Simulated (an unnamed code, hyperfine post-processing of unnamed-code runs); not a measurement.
# Li2NiF4: isotropic lines and sites in a paramagnetic 7Li spectrum

Calculated values: DFT, PBEsol+U, plane-wave PAW, default files (PAW set soft_2), collinear spin, scalar-relativistic (unnamed code), contact and point-dipole shifts scaled to 320 K with Θ = 0 K (a pure Curie law); spin-only moments, above the ordering temperature.

```
Ni F Li
1.0
    -2.87691    2.94963    4.09976
     2.87691   -2.94963    4.09976
     2.87691    2.94963   -4.09976
Ni F Li
2 8 4
Direct
  0.50000 0.00000 0.50000
  0.00000 0.00000 0.00000
  0.74739 0.75971 0.51231
  0.27644 0.76011 0.51633
  0.74739 0.23508 0.98769
  0.74378 0.76011 0.98367
  0.25622 0.23989 0.01633
  0.72356 0.23989 0.48367
  0.25261 0.76492 0.01231
  0.25261 0.24029 0.48769
  0.88693 0.63693 0.25000
  0.50000 0.00000 0.00000
  0.50000 0.50000 0.50000
  0.11307 0.36307 0.75000
```

7Li MAS at 9.4 T (155.6 MHz), 40 kHz, 320 K; contact and dipolar shift alone, no orbital or quadrupolar part; lines under 1.5 % of the strongest are left out. NMR lines, with heights relative to the strongest:

| position (ppm) | intensity |
| --- | --- |
| -837.0 | 3.8 |
| -579.9 | 12 |
| -322.7 | 34 |
| -105.3 | 6.6 |
| -65.6 | 23 |
| 151.8 | 100 |
| 191.6 | 19 |
| 409.0 | 7.6 |
| 448.7 | 15 |
| 705.8 | 5.8 |
| 963.0 | 1.5 |

**Question.** Which lines are isotropic ones rather than spinning sidebands, and which Li atoms give them?

Sidebands are spaced by 257 ppm (the spinning rate over the resonance of 155.6 MHz). An isotropic line need not be the tallest: it is the area-weighted centre of its own family of sidebands, and the one that stays put when the rate is changed. Isotropic shifts: 152 ppm for atom 11 and the 1 atom equivalent to it (6 Ni through links of 120 to 122° (6)), reduced anisotropy -242 ppm; -66 ppm for atom 12 and the 1 atom equivalent to it (4 Ni through links of 92 to 94° (8)), reduced anisotropy 862 ppm. The families' total areas stand as 1:1; where areas are equal the match rests on the calculation.

Run time: 16 s on 4 threads of Arm Neoverse V2, shared host (unnamed code, SCF and fields at the nuclei, PBEsol+U, spin-polarised, Li2NiF4, 14 atoms, k-mesh 5×5×5, cutoff 420 eV).

[Logs are printed without paths, hosts, clocks, repeated set-up lines and the standing remarks that a program may print on its own settings, such as how far it seeks lower states.]

[Hosts, paths, dates, database ids (printed as entryN), source tags and the programs' standing remarks are cut or masked in the printed files.]
